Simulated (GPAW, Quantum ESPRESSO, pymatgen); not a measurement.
## Which functional reproduces the cell of TePb (Altaite)?

The experiment: a structure determination of TePb (Altaite) (doi:10.1107/S0108270187091509, 1987; from the Crystallography Open Database) gives coordinates of symmetry Fm-3m and, in the standard setting, a = 6.4541 Å, at 298 K. Of 2 other database entries left by a screen for date, conditions and known doubts (one for each paper, copies merged, outliers from papers on other subjects dropped), 2 agree within 0.3 % on the edges; their volumes differ by +0.4 to +0.9 %. An edge of 6.4595 Å at 300 K is reported in pmc:6888120. The calculations give a static lattice, without the thermal and zero-point expansion that the measured cell holds, so a cell somewhat smaller than measured can be the better one. How near does each level of theory come, and at what cost?

Method: plane-wave DFT, scalar-relativistic, without spin-orbit coupling; levels PBE, PBEsol, LDA, vdW-DF-cx, rev-vdW-DF2 and PBE-D3(BJ), program as each step says, in Quantum ESPRESSO 7.5.

## Step 1: The starting structure

It takes space group Fm-3m (No. 225, cubic). The conventional cell has a = 6.454 Å, b = 6.454 Å, c = 6.454 Å, α = 90.00°, β = 90.00°, γ = 90.00°. Nearest to Te lie 6 Pb at 3.23 Å. Pb has 6 Te at 3.23 Å nearest. Farther neighbours and most contacts between anions are not listed.

## Step 2: PBE, the base run (Quantum ESPRESSO, GBRV 1.5 ultrasoft)

The work starts with PBE at the base settings of this series. The cutoff is 544 eV.

Input file pw.in:

```
&control
  calculation = 'vc-relax'
  pseudo_dir = './'
  outdir = './tmp'
  disk_io = 'none'
  tstress = .true.
  tprnfor = .true.
  forc_conv_thr = 3.89e-04
  etot_conv_thr = 1.0e-4
  nstep = 60
/
&system
  ibrav = 0
  nat = 2
  ntyp = 2
  ecutwfc = 40
  ecutrho = 240
  occupations = 'smearing'
  smearing = 'fd'
  degauss = 0.00367
/
&electrons
  conv_thr = 1.0e-08
  mixing_beta = 0.4
  electron_maxstep = 120
/
&ions
/
&cell
  press_conv_thr = 0.15
/
ATOMIC_SPECIES
  Te 127.600 te_pbe_v1.uspp.F.UPF
  Pb 207.200 pb_pbe_v1.uspp.F.UPF
CELL_PARAMETERS angstrom
  0.00000000 3.22705000 3.22705000
  3.22705000 0.00000000 3.22705000
  3.22705000 3.22705000 0.00000000
ATOMIC_POSITIONS crystal
  Te 0.50000000 0.50000000 0.50000000
  Pb 0.00000000 0.00000000 0.00000000
K_POINTS automatic
  9 9 9 0 0 0
```

The run is started by

```bash
$ OMP_NUM_THREADS=1 mpirun -n 4 pw.x -nk 4 -in pw.in > pw.x.log
```

Log:

```text
Program PWSCF v.7.5 starts

     This program is part of the open-source Quantum ESPRESSO suite
     for quantum simulation of materials; please cite
         "P. Giannozzi et al., J. Phys.:Condens. Matter 21 395502 (2009);
         "P. Giannozzi et al., J. Phys.:Condens. Matter 29 465901 (2017);
         "P. Giannozzi et al., J. Chem. Phys. 152 154105 (2020);
          URL
     in publications or presentations arising from this work. More details at

     Parallel version (MPI & OpenMP), running on       4 processor cores
     Number of MPI processes:                 4
     Threads/MPI process:                     1

     MPI processes distributed on     1 nodes
     365055 MiB available memory on the printing compute node when the environment starts

     Current dimensions of program PWSCF are:
     Max number of different atomic species (ntypx) = 10
     Max number of k-points (npk) =  40000
     Max angular momentum in pseudopotentials (lmaxx) =  4
     Message from routine setup:
     using ibrav=0 with symmetry is DISCOURAGED, use correct ibrav instead

     K-points division:     npool     =       4
     Subspace diagonalization in iterative solution of the eigenvalue problem:
     a serial algorithm will be used

     G-vector sticks info
     --------------------
     sticks:   dense  smooth     PW     G-vecs:    dense   smooth      PW
     Sum        1237     823    253                28571    15473    2637

     Using Slab Decomposition

     bravais-lattice index     =            0
     lattice parameter (alat)  =       8.6242  a.u.
     unit-cell volume          =     453.5693 (a.u.)^3
     number of atoms/cell      =            2
     number of atomic types    =            2
     number of electrons       =        20.00
     number of Kohn-Sham states=           14
     kinetic-energy cutoff     =      40.0000  Ry
     charge density cutoff     =     240.0000  Ry
     scf convergence threshold =      1.0E-08
     mixing beta               =       0.4000
     number of iterations used =            8  plain     mixing
     energy convergence thresh.=      1.0E-04
     force convergence thresh. =      3.9E-04
     press convergence thresh. =      1.5E-01
     Exchange-correlation= SLA  PW   PBE  PBE
                           (   1   4   3   4   0   0   0)
     nstep                     =           60

     celldm(1)=   8.624215  celldm(2)=   0.000000  celldm(3)=   0.000000
     celldm(4)=   0.000000  celldm(5)=   0.000000  celldm(6)=   0.000000

     crystal axes: (cart. coord. in units of alat)
               a(1) = (   0.000000   0.707107   0.707107 )
               a(2) = (   0.707107   0.000000   0.707107 )
               a(3) = (   0.707107   0.707107   0.000000 )

     reciprocal axes: (cart. coord. in units 2 pi/alat)
               b(1) = ( -0.707107  0.707107  0.707107 )
               b(2) = (  0.707107 -0.707107  0.707107 )
               b(3) = (  0.707107  0.707107 -0.707107 )

     PseudoPot. # 1 for Te read from file:
     ./te_pbe_v1.uspp.F.UPF
     Pseudo is Ultrasoft + core correction, Zval =  6.0
     Generated by new atomic code, or converted to UPF format
     Using radial grid of  891 points,  5 beta functions with:
                l(1) =   0
                l(2) =   0
                l(3) =   1
                l(4) =   1
                l(5) =   2
     Q(r) pseudized with  6 coefficients,  rinner =    1.800   1.800   1.800
                                                       1.800   1.800

     PseudoPot. # 2 for Pb read from file:
     ./pb_pbe_v1.uspp.F.UPF
     Pseudo is Ultrasoft + core correction, Zval = 14.0
     Generated by new atomic code, or converted to UPF format
     Using radial grid of  899 points,  6 beta functions with:
                l(1) =   0
                l(2) =   0
                l(3) =   1
                l(4) =   1
                l(5) =   2
[...]
Q(r) pseudized with  6 coefficients,  rinner =    1.000   1.000   1.000
                                                       1.000   1.000

     atomic species   valence    mass     pseudopotential
     Te                6.00   127.60000     Te( 1.00)
     Pb               14.00   207.20000     Pb( 1.00)

     48 Sym. Ops., with inversion, found

   Cartesian axes

     site n.     atom                  positions (alat units)
         1        Te     tau(   1) = (   0.7071068   0.7071068   0.7071068  )
         2        Pb     tau(   2) = (   0.0000000   0.0000000   0.0000000  )

     number of k points=    35  Fermi-Dirac smearing, width (Ry)=  0.0037
     [... k-point list left out ...]

     Dense  grid:    28571 G-vectors     FFT dimensions: (  45,  45,  45)

     Smooth grid:    15473 G-vectors     FFT dimensions: (  36,  36,  36)

     Estimated max dynamical RAM per process >      51.01 MB

     Estimated total dynamical RAM >     183.11 MB

     Check: negative core charge=   -0.000002

     Initial potential from superposition of free atoms

     starting charge      19.9974, renormalised to      20.0000

     negative rho (up, down):  1.623E-02 0.000E+00
     Starting wfcs are   13 randomized atomic wfcs +    1 random wfcs

     total cpu time spent up to now is        0.8 secs

     per-process dynamical memory:    31.2 Mb

[...]
celldm(1)=   8.624215  celldm(2)=   0.000000  celldm(3)=   0.000000
     celldm(4)=   0.000000  celldm(5)=   0.000000  celldm(6)=   0.000000

     crystal axes: (cart. coord. in units of alat)
               a(1) = (  -0.000000   0.719008   0.719008 )
               a(2) = (   0.719008  -0.000000   0.719008 )
               a(3) = (   0.719008   0.719008  -0.000000 )

     reciprocal axes: (cart. coord. in units 2 pi/alat)
               b(1) = ( -0.695403  0.695403  0.695403 )
               b(2) = (  0.695403 -0.695403  0.695403 )
               b(3) = (  0.695403  0.695403 -0.695403 )

     PseudoPot. # 1 for Te read from file:
     ./te_pbe_v1.uspp.F.UPF
     Pseudo is Ultrasoft + core correction, Zval =  6.0
     Generated by new atomic code, or converted to UPF format
     Using radial grid of  891 points,  5 beta functions with:
[...]
Q(r) pseudized with  6 coefficients,  rinner =    1.800   1.800   1.800
                                                       1.800   1.800

     PseudoPot. # 2 for Pb read from file:
     ./pb_pbe_v1.uspp.F.UPF
     Pseudo is Ultrasoft + core correction, Zval = 14.0
     Generated by new atomic code, or converted to UPF format
     Using radial grid of  899 points,  6 beta functions with:
[...]
l(2) =   0
                l(3) =   1
                l(4) =   1
                l(5) =   2
                l(6) =   2
     Q(r) pseudized with  6 coefficients,  rinner =    1.000   1.000   1.000
                                                       1.000   1.000

     atomic species   valence    mass     pseudopotential
     Te                6.00   127.60000     Te( 1.00)
     Pb               14.00   207.20000     Pb( 1.00)

     48 Sym. Ops., with inversion, found

   Cartesian axes

     site n.     atom                  positions (alat units)
         1        Te     tau(   1) = (   0.7190076   0.7190076   0.7190076  )
         2        Pb     tau(   2) = (  -0.0000000  -0.0000000   0.0000000  )

     number of k points=    35  Fermi-Dirac smearing, width (Ry)=  0.0037
     [... k-point list left out ...]

     Dense  grid:    29939 G-vectors     FFT dimensions: (  45,  45,  45)

     Smooth grid:    16361 G-vectors     FFT dimensions: (  36,  36,  36)

     Estimated max dynamical RAM per process >      53.37 MB

     Estimated total dynamical RAM >     191.54 MB

     Check: negative core charge=   -0.000002

     Initial potential from superposition of free atoms

     starting charge      19.9974, renormalised to      20.0000

[...]
Starting wfcs are   13 randomized atomic wfcs +    1 random wfcs

[...]
per-process dynamical memory:    48.7 Mb

     Self-consistent Calculation

[...]
c_bands:  1 eigenvalues not converged
     c_bands:  1 eigenvalues not converged
[...]
total energy              =    -190.71647376 Ry
[...]
iteration #  5     ecut=    40.00 Ry     beta= 0.40
     Davidson diagonalization with overlap
     ethr =  2.51E-08,  avg # of iterations = 11.4

[...]
total cpu time spent up to now is       24.1 secs

     total energy              =    -190.71648691 Ry
     estimated scf accuracy    <       0.00000130 Ry

     iteration #  6     ecut=    40.00 Ry     beta= 0.40
     Davidson diagonalization with overlap
     ethr =  6.52E-09,  avg # of iterations =  2.4

[...]
total cpu time spent up to now is       24.5 secs

     total energy              =    -190.71648700 Ry
     estimated scf accuracy    <       0.00000022 Ry

     iteration #  7     ecut=    40.00 Ry     beta= 0.40
     Davidson diagonalization with overlap
     ethr =  1.11E-09,  avg # of iterations =  6.3

     negative rho (up, down):  1.605E-02 0.000E+00

     total cpu time spent up to now is       24.9 secs

     total energy              =    -190.71648716 Ry
     estimated scf accuracy    <          1.7E-09 Ry

     iteration #  8     ecut=    40.00 Ry     beta= 0.40
     Davidson diagonalization with overlap
     ethr =  8.71E-12,  avg # of iterations = 10.3

     negative rho (up, down):  1.605E-02 0.000E+00

     total cpu time spent up to now is       25.7 secs

     total energy              =    -190.71648717 Ry
     estimated scf accuracy    <          1.5E-09 Ry

     iteration #  9     ecut=    40.00 Ry     beta= 0.40
     Davidson diagonalization with overlap
     ethr =  7.59E-12,  avg # of iterations =  1.0

     negative rho (up, down):  1.605E-02 0.000E+00

     total cpu time spent up to now is       26.0 secs

     End of self-consistent calculation
     [... eigenvalues left out ...]
     the Fermi energy is     7.2316 ev

!    total energy              =    -190.71648717 Ry
     estimated scf accuracy    <          7.0E-11 Ry
     smearing contrib. (-TS)   =      -0.00000014 Ry
     internal energy E=F+TS    =    -190.71648704 Ry

     The total energy is F=E-TS. E is the sum of the following terms:
     one-electron contribution =     -48.31370755 Ry
     hartree contribution      =      35.92283729 Ry
     xc contribution           =     -77.79440160 Ry
     ewald contribution        =    -100.53121518 Ry

     convergence has been achieved in   9 iterations

     negative rho (up, down):  1.605E-02 0.000E+00

     Forces acting on atoms (cartesian axes, Ry/au):

     atom    1 type  1   force =     0.00000000    0.00000000   -0.00000000
     atom    2 type  2   force =    -0.00000000   -0.00000000    0.00000000

     Total force =     0.000000     Total SCF correction =     0.000000

     Computing stress (Cartesian axis) and pressure

     negative rho (up, down):  1.605E-02 0.000E+00
          total   stress  (Ry/bohr**3)                   (kbar)     P=       -0.09
  -0.00000060  -0.00000000  -0.00000000           -0.09       -0.00       -0.00
  -0.00000000  -0.00000060  -0.00000000           -0.00       -0.09       -0.00
  -0.00000000  -0.00000000  -0.00000060           -0.00       -0.00       -0.09

     Message from routine punch:
     Nothing written, as per user request (disk_io='none')

     [... timings left out ...]
=------------------------------------------------------------------------------=
   JOB DONE.
=------------------------------------------------------------------------------=
```

Elapsed: 27 s, on 4 MPI ranks of Arm Neoverse V2, shared host; peak memory 0.36 GiB.

The steps of the relaxation:

```tsv
step	energy less that of the first step (eV)	largest force (eV/Å)	volume (Å³)
1	0.0000	0.0000	67.21
2	-0.0088	0.0000	67.96
3	-0.0159	0.0000	68.78
4	-0.0215	0.0000	70.03
5	-0.0222	0.0000	70.63
6	-0.0222	0.0000	70.66
7	-0.0223	0.0000	70.66
```

```tsv
conventional cell, symmetrised	before	after	change
a (Å)	6.454	6.563	+1.7 %
b (Å)	6.454	6.563	+1.7 %
c (Å)	6.454	6.563	+1.7 %
volume (Å³/atom)	33.61	35.33	+5.1 %
```

The relaxed structure:

```
CELL_PARAMETERS angstrom
0.00000 3.28136 3.28136
3.28136 0.00000 3.28136
3.28136 3.28136 0.00000
ATOMIC_POSITIONS crystal
Te 0.50000 0.50000 0.50000
Pb 0.00000 0.00000 0.00000
```

Quantum ESPRESSO ends a cell relaxation with one calculation on a basis chosen anew, whose energy isn't comparable with those of the walk. The program keeps the symmetry of the start, so no distortion to lower symmetry was tested.

Conventional cell: a = 6.5627 Å (+1.68 %); volume 35.332 Å³ an atom.

PBE: volume error +5.1 %.

## Step 3: PBEsol

PBEsol was built with lattice constants of solids in mind.

pw.in: that of step 2 with these lines changed.

```diff
@@ -32,4 +32,4 @@
 ATOMIC_SPECIES
-  Te 127.600 te_pbe_v1.uspp.F.UPF
-  Pb 207.200 pb_pbe_v1.uspp.F.UPF
+  Te 127.600 te_pbesol_v1.uspp.F.UPF
+  Pb 207.200 pb_pbesol_v1.uspp.F.UPF
 CELL_PARAMETERS angstrom
```

Log:

```text
[banner, memory and clock lines left out]
Program PWSCF v.7.5 starts

          URL

     Message from routine setup:
     using ibrav=0 with symmetry is DISCOURAGED, use correct ibrav instead

     G-vector sticks info

     bravais-lattice index     =            0
     lattice parameter (alat)  =       8.6242  a.u.
     unit-cell volume          =     453.5693 (a.u.)^3
     number of atoms/cell      =            2
[...]
Computing stress (Cartesian axis) and pressure

     negative rho (up, down):  1.599E-02 0.000E+00
          total   stress  (Ry/bohr**3)                   (kbar)     P=        0.02
[...]
0.00000000   0.00000010  -0.00000000            0.00        0.02       -0.00
  -0.00000000   0.00000000   0.00000010           -0.00        0.00        0.02

     Message from routine punch:
     Nothing written, as per user request (disk_io='none')

     [... timings left out ...]
[key lines of the parts left out:]
!    total energy              =    -190.37833500 Ry
the Fermi energy is     7.8262 ev
convergence has been achieved in  11 iterations
```

The job ended after 20 s (4 MPI ranks; peak memory 0.35 GiB).

Conventional cell: a = 6.4355 Å (-0.29 %); volume 33.317 Å³ an atom.

PBEsol: volume error -0.9 %, against +5.1 % for PBE; the edges move by 1.94 % at most.

## Step 4: LDA

The local density approximation comes next; it usually gives cells that are too small.

pw.in: that of step 3 with these lines changed.

```diff
@@ -32,4 +32,4 @@
 ATOMIC_SPECIES
-  Te 127.600 te_pbesol_v1.uspp.F.UPF
-  Pb 207.200 pb_pbesol_v1.uspp.F.UPF
+  Te 127.600 te_lda_v1.uspp.F.UPF
+  Pb 207.200 pb_lda_v1.uspp.F.UPF
 CELL_PARAMETERS angstrom
```

Log:

```text
[banner, memory and clock lines left out]
Program PWSCF v.7.5 starts

          URL

     Message from routine setup:
     using ibrav=0 with symmetry is DISCOURAGED, use correct ibrav instead

     G-vector sticks info

     bravais-lattice index     =            0
     lattice parameter (alat)  =       8.6242  a.u.
     unit-cell volume          =     453.5693 (a.u.)^3
     number of atoms/cell      =            2
[...]
Computing stress (Cartesian axis) and pressure

     negative rho (up, down):  1.605E-02 0.000E+00
          total   stress  (Ry/bohr**3)                   (kbar)     P=        0.09
[...]
0.00000000   0.00000061   0.00000000            0.00        0.09        0.00
   0.00000000   0.00000000   0.00000061            0.00        0.00        0.09

     Message from routine punch:
     Nothing written, as per user request (disk_io='none')

     [... timings left out ...]
[key lines of the parts left out:]
!    total energy              =    -190.62402030 Ry
the Fermi energy is     8.0409 ev
convergence has been achieved in  10 iterations
```

Wall time 22 s (4 MPI ranks); peak memory 0.34 GiB.

Conventional cell: a = 6.3728 Å (-1.26 %); volume 32.352 Å³ an atom.

LDA: volume error -3.7 %, against +5.1 % for PBE; the edges move by 2.89 % at most.

## Step 5: vdW-DF-cx

vdW-DF-cx is a nonlocal functional that holds dispersion in the density itself; it runs on the PBE potentials.

pw.in: that of step 4 with these lines changed.

```diff
@@ -20,2 +20,3 @@
   degauss = 0.00367
+  input_dft = 'vdw-df-cx'
 /
@@ -32,4 +33,4 @@
 ATOMIC_SPECIES
-  Te 127.600 te_lda_v1.uspp.F.UPF
-  Pb 207.200 pb_lda_v1.uspp.F.UPF
+  Te 127.600 te_pbe_v1.uspp.F.UPF
+  Pb 207.200 pb_pbe_v1.uspp.F.UPF
 CELL_PARAMETERS angstrom
```

Log:

```text
[banner, memory and clock lines left out]
Program PWSCF v.7.5 starts

          URL

     IMPORTANT: XC functional enforced from input :
     Exchange-correlation= VDW-DF-CX
                           (   1   4  27   0   1   0   0)
     Any further DFT definition will be discarded
     Please, verify this is what you really want

     Message from routine setup:
     using ibrav=0 with symmetry is DISCOURAGED, use correct ibrav instead

[...]
0.00000000  -0.00000000   0.00000030            0.00       -0.00        0.04

     Message from routine punch:
     Nothing written, as per user request (disk_io='none')

     [... timings left out ...]
Note: The following floating-point exceptions are signalling: IEEE_UNDERFLOW_FLAG
Note: The following floating-point exceptions are signalling: IEEE_UNDERFLOW_FLAG
Note: The following floating-point exceptions are signalling: IEEE_UNDERFLOW_FLAG
Note: The following floating-point exceptions are signalling: IEEE_UNDERFLOW_FLAG
[key lines of the parts left out:]
!    total energy              =    -190.27067573 Ry
the Fermi energy is     7.7519 ev
convergence has been achieved in  11 iterations
```

Elapsed: 44 s, on 4 MPI ranks; peak memory 0.52 GiB; 3 min of CPU time.

Conventional cell: a = 6.4563 Å (+0.03 %); volume 33.641 Å³ an atom.

vdW-DF-cx: volume error +0.1 %, against +5.1 % for PBE; the edges move by 1.62 % at most.

(Continued in part 2 of 2.)

[Logs are printed without paths, hosts, clocks, repeated set-up lines and the standing remarks that a program may print on its own settings, such as how far it seeks lower states.]

[Hosts, paths, dates, database ids (printed as entryN), source tags and the programs' standing remarks are cut or masked in the printed files.]

[Quantum ESPRESSO's closing line is left out.]
